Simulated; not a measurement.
**The self-interstitial O_i (6-fold void) in Ga2O3 (R-3c) at charge −1**

Aim: the structure, spin and electronic states of O_i (6-fold void) in Ga2O3 (R-3c) with charge −1. The model is a cell of 80 host atoms with 1 O put in.

Calculated with an electronic-structure code; plane-wave PAW DFT, PBEsol; relaxation and single points of a defect supercell at fixed charge in a uniform background.

### Step 1. The structure

The cell holds 81 atoms: 32 Ga and 49 O. Cell: a = 10.665 Å, b = 10.665 Å, c = 10.665 Å, α = 55.9°, β = 55.9°, γ = 55.9°. It derives from Ga2O3 (space group R-3c). Nearest the centre at fractional (0.011, 0.009, 0.480): O81 at 0.00 Å, Ga61 at 1.95 Å, Ga13 at 1.95 Å, O49 at 1.95 Å, O6 at 1.95 Å, O55 at 2.08 Å, O28 at 2.08 Å, O80 at 2.21 Å. The cell carries charge −1.

The host's dielectric constants go in as inputs: (4.48, 4.48, 4.34) for the electrons alone, (13.08, 13.08, 18.82) with the ions, from a response run on this crystal (DFPT, PBEsol) at that run's own cell.

The cell's shortest repeat is 10.0 Å.

The total moment is held at 1 μB.

### Step 2. Relaxation, PBEsol

Each atom starts 0.05 Å or so off its site in a random direction. Forces are taken at one point at (¼, ¼, ¼). The cell holds 1 electron more than the neutral one, with a uniform background that keeps it neutral on the whole. The electron count is odd, so at least one spin is unpaired; this run locks the moment at 1 μB.

qm1_M1.relax/input.yaml

```yaml
crystal:
  lattice:
    - [5.00103267, 2.88734759, 8.96582704]
    - [-5.00103267, 2.88734759, 8.96582704]
    - [0.0, -5.77469509, 8.96582708]
  atoms:
    - { symbol: Ga, position: [0.42786234, 0.42786234, 0.42786234] }
    - { symbol: Ga, position: [0.32213766, 0.32213766, 0.32213766] }
    - { symbol: Ga, position: [0.07213766, 0.07213766, 0.07213766] }
    - { symbol: Ga, position: [0.17786234, 0.17786234, 0.17786234] }
    - { symbol: O, position: [0.375, 0.2236078, 0.0263922] }
    - { symbol: O, position: [0.2236078, 0.0263922, 0.375] }
    - { symbol: O, position: [0.0263922, 0.375, 0.2236078] }
    - { symbol: O, position: [0.125, 0.2763922, 0.4736078] }
    - { symbol: O, position: [0.4736078, 0.125, 0.2763922] }
    - { symbol: O, position: [0.2763922, 0.4736078, 0.125] }
    - { symbol: Ga, position: [0.42786234, 0.42786234, 0.92786234] }
    - { symbol: Ga, position: [0.32213766, 0.32213766, 0.82213766] }
    - { symbol: Ga, position: [0.07213766, 0.07213766, 0.57213766] }
    - { symbol: Ga, position: [0.17786234, 0.17786234, 0.67786234] }
    - { symbol: O, position: [0.375, 0.2236078, 0.5263922] }
    - { symbol: O, position: [0.2236078, 0.0263922, 0.875] }
    - { symbol: O, position: [0.0263922, 0.375, 0.7236078] }
    - { symbol: O, position: [0.125, 0.2763922, 0.9736078] }
    - { symbol: O, position: [0.4736078, 0.125, 0.7763922] }
    - { symbol: O, position: [0.2763922, 0.4736078, 0.625] }
    - { symbol: Ga, position: [0.42786234, 0.92786234, 0.42786234] }
    - { symbol: Ga, position: [0.32213766, 0.82213766, 0.32213766] }
    - { symbol: Ga, position: [0.07213766, 0.57213766, 0.07213766] }
    - { symbol: Ga, position: [0.17786234, 0.67786234, 0.17786234] }
    - { symbol: O, position: [0.375, 0.7236078, 0.0263922] }
    - { symbol: O, position: [0.2236078, 0.5263922, 0.375] }
    - { symbol: O, position: [0.0263922, 0.875, 0.2236078] }
    - { symbol: O, position: [0.125, 0.7763922, 0.4736078] }
    - { symbol: O, position: [0.4736078, 0.625, 0.2763922] }
    - { symbol: O, position: [0.2763922, 0.9736078, 0.125] }
    - { symbol: Ga, position: [0.42786234, 0.92786234, 0.92786234] }
    - { symbol: Ga, position: [0.32213766, 0.82213766, 0.82213766] }
    - { symbol: Ga, position: [0.07213766, 0.57213766, 0.57213766] }
    - { symbol: Ga, position: [0.17786234, 0.67786234, 0.67786234] }
    - { symbol: O, position: [0.375, 0.7236078, 0.5263922] }
    - { symbol: O, position: [0.2236078, 0.5263922, 0.875] }
    - { symbol: O, position: [0.0263922, 0.875, 0.7236078] }
    - { symbol: O, position: [0.125, 0.7763922, 0.9736078] }
    - { symbol: O, position: [0.4736078, 0.625, 0.7763922] }
    - { symbol: O, position: [0.2763922, 0.9736078, 0.625] }
    - { symbol: Ga, position: [0.92786234, 0.42786234, 0.42786234] }
    - { symbol: Ga, position: [0.82213766, 0.32213766, 0.32213766] }
    - { symbol: Ga, position: [0.57213766, 0.07213766, 0.07213766] }
    - { symbol: Ga, position: [0.67786234, 0.17786234, 0.17786234] }
    - { symbol: O, position: [0.875, 0.2236078, 0.0263922] }
    - { symbol: O, position: [0.7236078, 0.0263922, 0.375] }
    - { symbol: O, position: [0.5263922, 0.375, 0.2236078] }
    - { symbol: O, position: [0.625, 0.2763922, 0.4736078] }
    - { symbol: O, position: [0.9736078, 0.125, 0.2763922] }
    - { symbol: O, position: [0.7763922, 0.4736078, 0.125] }
    - { symbol: Ga, position: [0.92786234, 0.42786234, 0.92786234] }
    - { symbol: Ga, position: [0.82213766, 0.32213766, 0.82213766] }
    - { symbol: Ga, position: [0.57213766, 0.07213766, 0.57213766] }
    - { symbol: Ga, position: [0.67786234, 0.17786234, 0.67786234] }
    - { symbol: O, position: [0.875, 0.2236078, 0.5263922] }
    - { symbol: O, position: [0.7236078, 0.0263922, 0.875] }
    - { symbol: O, position: [0.5263922, 0.375, 0.7236078] }
    - { symbol: O, position: [0.625, 0.2763922, 0.9736078] }
    - { symbol: O, position: [0.9736078, 0.125, 0.7763922] }
    - { symbol: O, position: [0.7763922, 0.4736078, 0.625] }
    - { symbol: Ga, position: [0.92786234, 0.92786234, 0.42786234] }
    - { symbol: Ga, position: [0.82213766, 0.82213766, 0.32213766] }
    - { symbol: Ga, position: [0.57213766, 0.57213766, 0.07213766] }
    - { symbol: Ga, position: [0.67786234, 0.67786234, 0.17786234] }
    - { symbol: O, position: [0.875, 0.7236078, 0.0263922] }
    - { symbol: O, position: [0.7236078, 0.5263922, 0.375] }
    - { symbol: O, position: [0.5263922, 0.875, 0.2236078] }
    - { symbol: O, position: [0.625, 0.7763922, 0.4736078] }
    - { symbol: O, position: [0.9736078, 0.625, 0.2763922] }
    - { symbol: O, position: [0.7763922, 0.9736078, 0.125] }
    - { symbol: Ga, position: [0.92786234, 0.92786234, 0.92786234] }
    - { symbol: Ga, position: [0.82213766, 0.82213766, 0.82213766] }
    - { symbol: Ga, position: [0.57213766, 0.57213766, 0.57213766] }
    - { symbol: Ga, position: [0.67786234, 0.67786234, 0.67786234] }
    - { symbol: O, position: [0.875, 0.7236078, 0.5263922] }
    - { symbol: O, position: [0.7236078, 0.5263922, 0.875] }
    - { symbol: O, position: [0.5263922, 0.875, 0.7236078] }
    - { symbol: O, position: [0.625, 0.7763922, 0.9736078] }
    - { symbol: O, position: [0.9736078, 0.625, 0.7763922] }
    - { symbol: O, position: [0.7763922, 0.9736078, 0.625] }
    - { symbol: O, position: [0.011448, 0.008816, 0.479736] }
  host:
    repeats: [2, 2, 2]
    atoms:
      - { symbol: Ga, position: [0.85572467, 0.85572467, 0.85572467] }
      - { symbol: Ga, position: [0.64427533, 0.64427533, 0.64427533] }
      # ... 8 more atoms of the perfect host
total_charge: -1
basis:
  ecutwfc: 420
  xc_grid: 2
hamiltonian:
  xc: pbesol
  pseudopotentials: { kind: paw, paw: { folder: soft_1 }, xc_functional: pbe }
kpoints:
  mp_grid: { grid: [1, 1, 1], shift: [0.25, 0.25, 0.25] }
magnetization:
  spin_polarized: true
  initial_magnetization: 1
  spin_locking: { lock_magnetization: hard }
scf:
  occupations: { method: fixed }
  max_iter: 60
output:
  forces: true
  charged_corrections:
    epsilon: [4.48, 4.48, 4.34]
    static_epsilon: [13.08, 13.08, 18.82]
    defect_position: [0.011448, 0.008816, 0.479736]
relax:
  f_tol: 0.02
  max_steps: 80
  random_displacement: { amplitude: 0.05, seed: 8928 }
checkpoint:
  write: "../qm1_M1.relax.run"
  compress: false
  write_wavefunctions: true
  write_every: 100000
```

Command:

```bash
$ dft run input.yaml --threads 4 --pin off --max-ram 15073MiB --backend cpu --events-out ev --progress --plain --runs-dir out
```

Numbers of over 12 decimals in the logs are rounded to 6 here.

The program printed:

```text
[... repeated set-up lines and file paths are left out, and long positions are rounded to six places ...]
Engine: dft, aarch64-unknown-linux-gnu
Pseudopotentials: kind: paw
Pseudopotential: Ga, paw, valence charge 13, recommended cutoff 420 eV (normal), soft_1/Ga.paw
Pseudopotential: O, paw, valence charge 6, recommended cutoff 420 eV (normal), soft_1/O.paw
Functional definition: PBEsol
  exchange = pbesol_x
  correlation = pbesol_c
Crystal: 81 atoms, lattice volume = 776.784 Å³
Basis set: ecut = 420 eV, 15215 PW (Γ), exchange–correlation on 144×144×144 points (8 copies of the dense FFT grid, shifted against one another)
Bands: 437, of which v1, the nominal top of the filled ones, is band 356 counted from 1 (355 counted from 0)
Symmetry: 1 space group operations
k-points: 1
Non-local potential: Ga, projectors of the file, l = 0: 2, l = 1: 2, l = 2: 3, l = 3: 1
Non-local potential: O, projectors of the file, l = 0: 2, l = 1: 2, l = 2: 1
PAW form: soft (Blöchl's): semilocal exchange-correlation on the pseudo side does not see the compensation charge
PAW frozen core: Ga, regenerated for the run's functional, and the local potential with it (the file was generated under x = pbe(κ = 0.804, μ = 0.219515), c = pbe(β = 0.066725))
PAW frozen core: O, regenerated for the run's functional, and the local potential with it (the file was generated under x = pbe(κ = 0.804, μ = 0.219515), c = pbe(β = 0.066725))
PAW one-centre angular grid: Ga, 590 points (default); XC on 64 Gauss nodes
PAW one-centre angular grid: O, 110 points (default); XC on 64 Gauss nodes
Initial density: superposition of atomic densities (chi_scale 0.1, normalization cell, long waves kept (reshape's long-wave potential 0.30 eV rms))
Starting moments: Σ|m| = 1 μB on 81 of 81 sites
Initial wavefunctions: pseudopotential atomic-orbital guess
Functional: x = pbesol(κ = 0.804, μ = 0.123457), c = pbesol(β = 0.046)
SCF iter   1: F=—  HF=-147288.012134 eV  |F-HF|=—  |Δ(HF+E_count)|=         —  Δρ=6.34e-2 (↑5.75e-2 ↓6.34e-2)  dr2=6.31e1  dr2_m=6.95e-1  M=1.000 μB ∫|m|=1.053 μB  β_m=0.30  ethr=3.10e-3  ⟨swp⟩=4.0  Hψ=2354  notcnv=0  defer=152
preconditioner: auto → Resta (q_TF=auto, 2.688 Å⁻¹)  ε∞=4.5  [insulator: Δε(μ)=0.220 eV  Ē_g=18.885 eV  n_scr=276 (ndim 8)  ℏωp=35.5 eV  f_vac=0.000  ε∞_Penn≈4.5]
spin=Collinear: Resta preconditioning applied to the charge; magnetization (m = ρ↑ − ρ↓) channel mixes plain (no charge-response kernel on spin).
SCF iter   2: F=—  HF=-147279.894954 eV  |F-HF|=—  |Δ(HF+E_count)|=    8.12e0  Δρ=4.33e-2 (↑4.33e-2 ↓4.24e-2)  dr2=2.64e1  dr2_m=3.53e-1  M=1.000 μB ∫|m|=1.058 μB  β_m=0.43  ethr=3.10e-3  ⟨swp⟩=2.5  Hψ=1618  notcnv=0  defer=159
SCF iter   3: F=—  HF=-147275.837584 eV  |F-HF|=—  |Δ(HF+E_count)|=    4.06e0  Δρ=3.09e-2 (↑2.61e-2 ↓3.09e-2)  dr2=2.27e1  dr2_m=2.10e-1  M=1.000 μB ∫|m|=1.076 μB  β_m=0.51  ethr=3.10e-3  ⟨swp⟩=3.0  Hψ=1572  notcnv=0  defer=159
SCF iter   4: F=—  HF=-147272.259984 eV  |F-HF|=—  |Δ(HF+E_count)|=    3.58e0  Δρ=1.04e-2 (↑1.04e-2 ↓9.72e-3)  dr2=3.59e0  dr2_m=7.15e-3  M=1.000 μB ∫|m|=1.090 μB  β_m=0.51  ethr=3.10e-3  ⟨swp⟩=2.0  Hψ=1264  notcnv=0  defer=159
SCF iter   5: F=—  HF=-147271.922892 eV  |F-HF|=—  |Δ(HF+E_count)|=   3.37e-1  Δρ=6.65e-3 (↑6.65e-3 ↓3.61e-3)  dr2=9.17e-1  dr2_m=3.41e-2  M=1.000 μB ∫|m|=1.345 μB  β_m=0.75  ethr=5.04e-4  ⟨swp⟩=2.0  Hψ=959  notcnv=0  defer=159
SCF iter   6: F=—  HF=-147272.245190 eV  |F-HF|=—  |Δ(HF+E_count)|=   3.22e-1  Δρ=1.42e-2 (↑2.89e-3 ↓1.42e-2)  dr2=1.52e0  dr2_m=4.76e-1  M=1.000 μB ∫|m|=2.767 μB  β_m=0.88  ethr=1.29e-4  ⟨swp⟩=2.5  Hψ=1343  notcnv=0  defer=159
SCF iter   7: F=—  HF=-147272.415211 eV  |F-HF|=—  |Δ(HF+E_count)|=   1.70e-1  Δρ=8.46e-3 (↑2.26e-3 ↓8.46e-3)  dr2=1.21e0  dr2_m=7.15e-2  M=1.000 μB ∫|m|=2.904 μB  β_m=0.94  ethr=1.29e-4  ⟨swp⟩=2.5  Hψ=1618  notcnv=0  defer=159
SCF iter   8: F=—  HF=-147272.339827 eV  |F-HF|=—  |Δ(HF+E_count)|=   7.54e-2  Δρ=4.46e-3 (↑3.84e-3 ↓4.46e-3)  dr2=7.15e-1  dr2_m=1.01e-3  M=1.000 μB ∫|m|=2.959 μB  β_m=0.70  ethr=1.29e-4  ⟨swp⟩=2.0  Hψ=1389  notcnv=0  defer=159
SCF iter   9: F=—  HF=-147272.287271 eV  |F-HF|=—  |Δ(HF+E_count)|=   5.26e-2  Δρ=3.89e-3 (↑2.75e-3 ↓3.89e-3)  dr2=4.80e-1  dr2_m=2.50e-3  M=1.000 μB ∫|m|=2.947 μB  β_m=0.64  ethr=1.01e-4  ⟨swp⟩=2.0  Hψ=844  notcnv=0  defer=159
SCF iter  10: F=—  HF=-147272.235663 eV  |F-HF|=—  |Δ(HF+E_count)|=   5.16e-2  Δρ=2.88e-3 (↑1.71e-3 ↓2.88e-3)  dr2=1.99e-1  dr2_m=3.25e-3  M=1.000 μB ∫|m|=2.886 μB  β_m=0.82  ethr=6.75e-5  ⟨swp⟩=2.0  Hψ=845  notcnv=0  defer=159
SCF iter  11: F=—  HF=-147272.272588 eV  |F-HF|=—  |Δ(HF+E_count)|=   3.69e-2  Δρ=1.56e-2 (↑7.02e-4 ↓1.56e-2)  dr2=2.41e0  dr2_m=4.55e-1  M=1.000 μB ∫|m|=1.474 μB  β_m=0.34  ethr=2.80e-5  ⟨swp⟩=2.5  Hψ=1504  notcnv=0  defer=159  recentre
SCF iter  12: F=—  HF=-147272.303397 eV  |F-HF|=—  |Δ(HF+E_count)|=   3.08e-2  Δρ=1.73e-2 (↑4.20e-4 ↓1.73e-2)  dr2=3.00e0  dr2_m=5.45e-1  M=1.000 μB ∫|m|=1.401 μB  β_m=0.11  ethr=2.80e-5  ⟨swp⟩=2.0  Hψ=1195  notcnv=0  defer=159
SCF iter  13: F=—  HF=-147272.232510 eV  |F-HF|=—  |Δ(HF+E_count)|=   7.09e-2  Δρ=8.46e-3 (↑6.62e-4 ↓8.46e-3)  dr2=5.99e-1  dr2_m=1.35e-1  M=1.000 μB ∫|m|=1.989 μB  β_m=0.26  ethr=2.80e-5  ⟨swp⟩=2.5  Hψ=1085  notcnv=0  defer=159
[...]
relax step  15: F+E_penalty+E_count = -147277.24589786 eV  Δ(F+E_penalty+E_count) = -2.724e-2 eV  max|allowed force component| = 9.208e-1 eV/Å  Δτ_max = 0.1971 Å  (7 SCF iters, dr2 threshold 1.00e-4 eV, accepted)
relax step  16: F+E_penalty+E_count = -147277.37927195 eV  Δ(F+E_penalty+E_count) = -1.334e-1 eV  max|allowed force component| = 2.953e-1 eV/Å  Δτ_max = 0.1964 Å  (7 SCF iters, dr2 threshold 1.00e-4 eV, accepted)
relax step  17: F+E_penalty+E_count = -147277.33446289 eV  Δ(F+E_penalty+E_count) = +4.481e-2 eV  max|allowed force component| = 6.010e-1 eV/Å  Δτ_max = 0.1200 Å  (8 SCF iters, dr2 threshold 8.97e-6 eV, rejected (line search))
relax step  18: F+E_penalty+E_count = -147277.40115199 eV  Δ(F+E_penalty+E_count) = -2.188e-2 eV  max|allowed force component| = 6.475e-2 eV/Å  Δτ_max = 0.0583 Å  (9 SCF iters, accepted)
relax step  19: F+E_penalty+E_count = -147277.40451206 eV  Δ(F+E_penalty+E_count) = -3.360e-3 eV  max|allowed force component| = 8.749e-2 eV/Å  Δτ_max = 0.0504 Å  (8 SCF iters, accepted)
relax step  20: F+E_penalty+E_count = -147277.40564480 eV  Δ(F+E_penalty+E_count) = -1.133e-3 eV  max|allowed force component| = 1.566e-2 eV/Å  Δτ_max = 0.0064 Å  (6 SCF iters, dr2 threshold 4.78e-7 eV, accepted)
[...]
relax step  21: F+E_penalty+E_count = -147277.40564483 eV  Δ(F+E_penalty+E_count) = -3.041e-8 eV  max|allowed force component| = 1.564e-2 eV/Å  Δτ_max = 0.0000 Å  (2 SCF iters, accepted)
NSCF: frozen V_eff on 1 k-points
the band table was solved once a step of the walk had ended and its energy, with any forces and stress, was formed, with the checks that follow a solve (3287 applications of the Hamiltonian). They found nothing against the state; [...]
SCF converged after 2 iterations
Magnetization: 1.0000 μB (356.0000 up, 355.0000 down)
Absolute magnetization: 1.1472 μB (∫|ρ↑−ρ↓|, with the PAW one-centre terms)
Spin contamination: 0.0041 ħ² per cell (⟨S²⟩ above its minimum at these occupations)
Per-site moments (μB) at R_I (Å): [(-4.4128701101670875e-5, 0.795238), (-3.454954144532558e-6, 0.792883), (-0.00148232, 0.783489), [... 78 left out ...]
Free energy (F): -147277.405645 eV
Harris-Foulkes:  -147277.405645 eV  (|F-HF|=1.57e-9)
Internal energy: -147277.405645 eV  (E = F + TS)
E sigma→0 (E₀):  -147277.405645 eV
Fermi energy:    10.403447 (↑ 10.403447, ↓ 9.652021) eV
--- Per-component energies (eV) ---
  E_band       = 33.242698
  E_kinetic    = 11897.078770
  E_local      = -51108.519804  (includes V_loc(G=0)·N_el)
  E_nonlocal   = -152.556712
  E_hartree    = 30671.873819
  E_xc         = -5450.706103
  E_vxc        = -6221.694784  (∫ρ·V_xc dr)
  E_paw        = -70492.629441  (= ΣΔE_a)
  E_vpaw       = -15724.845191  (= ΣTr[D̂ρ^β])
  E_aug_tail   = 0.032260  (compensation charges beyond the density's cutoff)
  E_ewald      = -62671.322874
  E_core_change = 29.344439  (= ΣΔE_core)
  E_smearing   = -0.000000  (= −TS)
  E_closure    = 0.000000  (closes the sum)
  E_deformation_potential = -18.664027  (in the stress; not in F)
  Σ components = -147277.405645   (vs F -147277.405645, Δ=0.00e0)
--- Forces (eV/Å), atoms counted from 1 ---
  atom   1  Ga     0.00123792     0.00083560    -0.00056342
  atom   2  Ga     0.00166906     0.00085661     0.00224855
  [... 1 atom left out ...]
  atom   4  Ga     0.00614952     0.00801048     0.00270935
  [... 1 atom left out ...]
  atom   6  O     -0.01157567    -0.00194340    -0.01004908
  [... 6 atoms left out ...]
  atom  13  Ga    -0.00078307    -0.00104372     0.00182251
  [... 14 atoms left out ...]
  atom  28  O     -0.00274197     0.00163277     0.00012290
  [... 8 atoms left out ...]
  atom  37  O      0.00102059     0.00013149     0.00061504
  [... 11 atoms left out ...]
  atom  49  O     -0.01363948    -0.00980815    -0.00804018
  [... 5 atoms left out ...]
  atom  55  O      0.00477183     0.00181423    -0.00596793
  [... 5 atoms left out ...]
  atom  61  Ga     0.00396448    -0.00711492    -0.00148029
  [... 18 atoms left out ...]
  atom  80  O      0.00237429     0.00305089    -0.00048403
  atom  81  O     -0.00019102    -0.01563947     0.00649765
  max |Σ_I F_I| component: 1.12e-4 eV/Å
--- Charged-cell corrections in eV (Makov–Payne, q = -1.000 e, ε = [13.080, 13.080, 18.820]) ---
  F (periodic)     = -147277.405645  (uncorrected; the corrections below are reported, never added to it)
  E_corr1          = +0.153049  (monopole, q²α_M/2ε̄L, of the cell on which ε is isotropic)
  F Makov-Payne    = -147277.252595  (F + E_corr1; no measured alignment; for a localised charge, not one spread in a band: unchecked)
  no potential alignment in this run, which stands beside a crystal: run the host's input off dft write-host-input, and read the two finished runs by dft place-levels (neither reads a slab, a wire or a sheet, whose cell leaves a vacuum)
--- Band table (eV) ---
  k-point 0 ↑: bands = ["-9.9242", "-9.4748", "-9.2327", "-9.0196", [... 429 left out ...] "20.8174", "20.8796", "20.9291", "21.0458"]
  k-point 0 ↓: bands = ["-9.8482", "-9.3713", "-9.0730", "-9.0078", [... 429 left out ...] "20.8422", "20.8910", "20.9364", "21.0517"]
--- Relaxed structure (21 steps of the walk, 19 accepted, 0 SCFs on fresh bases) ---
  F+E_penalty+E_count = -147277.40564483 eV   max|allowed force component| = 1.564e-2 eV/Å
  atoms:
    - { symbol: Ga, position: [0.429975, 0.426115, 0.431158] }
    - { symbol: Ga, position: [0.325451, 0.321334, 0.322696] }
    [... 1 atom left out ...]
    - { symbol: Ga, position: [0.184815, 0.172840, 0.184861] }
    [... 1 atom left out ...]
    - { symbol: O, position: [0.247946, 0.020898, 0.378772] }
    [... 6 atoms left out ...]
    - { symbol: Ga, position: [0.071072, 0.072719, 0.568792] }
    [... 14 atoms left out ...]
    - { symbol: O, position: [0.129918, 0.769211, 0.475543] }
    [... 8 atoms left out ...]
    - { symbol: O, position: [0.028320, 0.874481, 0.722092] }
    [... 11 atoms left out ...]
    - { symbol: O, position: [0.888971, 0.156126, 0.239998] }
    [... 5 atoms left out ...]
    - { symbol: O, position: [0.865194, 0.234390, 0.547893] }
    [... 5 atoms left out ...]
    - { symbol: Ga, position: [0.931267, 0.932837, 0.425467] }
    [... 18 atoms left out ...]
    - { symbol: O, position: [0.773959, 0.973006, 0.627258] }
    - { symbol: O, position: [0.013039, 0.091932, 0.364124] }
```

Elapsed: 16 min, on 4 threads of Arm Neoverse V2, shared host; peak memory 3.9 GiB; 61 min of CPU time.

Step by step:

| step | energy less that of the first step (eV) | largest force component (eV/Å) |
| --- | --- | --- |
| 1 | 0.0000 | 4.1559 |
| 2 | -2.9197 | 2.9684 |
| 3 | -4.1973 | 0.8127 |
| 4 | -4.4490 | 0.5325 |
| 5 | -4.5107 | 0.9658 |
| 6 | -4.5077 | 1.3974 |
| 7 | -4.5923 | 0.1430 |
| 8 | -4.6182 | 0.2585 |
| 9 | -4.6539 | 0.3905 |
| 10 | -4.6666 | 0.4947 |
| 11 | -4.7471 | 0.4109 |
| 12 | -4.7677 | 0.6041 |
| 13 | -4.8240 | 0.7277 |
| 14 | -4.9928 | 0.7737 |
| 15 | -5.0200 | 0.9208 |
| 16 | -5.1534 | 0.2953 |
| 17 | -5.1086 | 0.6010 |
| 18 | -5.1753 | 0.0648 |
| 19 | -5.1786 | 0.0875 |
| 20 | -5.1798 | 0.0157 |
| 21 | -5.1798 | 0.0156 |

Relaxation steps 6, 17 were tried and not accepted.

The atoms that moved most (Å, from the sites as typed, ahead of the random displacement, the mean shift of all atoms taken out):

| atom | dx | dy | dz | length |
| --- | --- | --- | --- | --- |
| O81 | -0.405 | 0.911 | -0.282 | 1.036 |
| O49 | -0.576 | 0.055 | -0.810 | 0.996 |
| O55 | -0.100 | -0.122 | 0.197 | 0.253 |
| O6 | 0.152 | 0.032 | 0.198 | 0.252 |
| O46 | -0.027 | -0.165 | -0.169 | 0.238 |
| O45 | -0.019 | 0.130 | -0.170 | 0.215 |
| Ga21 | 0.032 | -0.005 | 0.102 | 0.107 |
| Ga4 | 0.062 | -0.036 | 0.076 | 0.104 |

The largest force component ends at 0.0156 eV/Å, within the tolerance of 0.02 eV/Å. The energy fell by 5.18 eV, counted from the randomly displaced start.

Neighbours of O81 at the end:

| atom | distance (Å) |
| --- | --- |
| Ga4 | 1.938 |
| Ga61 | 1.960 |
| O49 | 1.976 |
| Ga42 | 2.075 |
| O6 | 2.248 |
| O55 | 2.414 |
| Ga13 | 2.462 |
| O7 | 2.564 |

(Part 1 of 2 ends here.)

[Logs are printed without paths, hosts, clocks, repeated set-up lines and the standing remarks that a program may print on its own settings, such as how far it seeks lower states.]

[Hosts, paths, dates, database ids (printed as entryN), source tags and the programs' standing remarks are cut or masked in the printed files.]

[A defect's name tells the site on which it was built; relaxed atoms can leave that site.]

[For some hosts the program warned that the k-mesh of the response run may be too coarse for force constants and the static dielectric constant; such warnings are not shown here.]
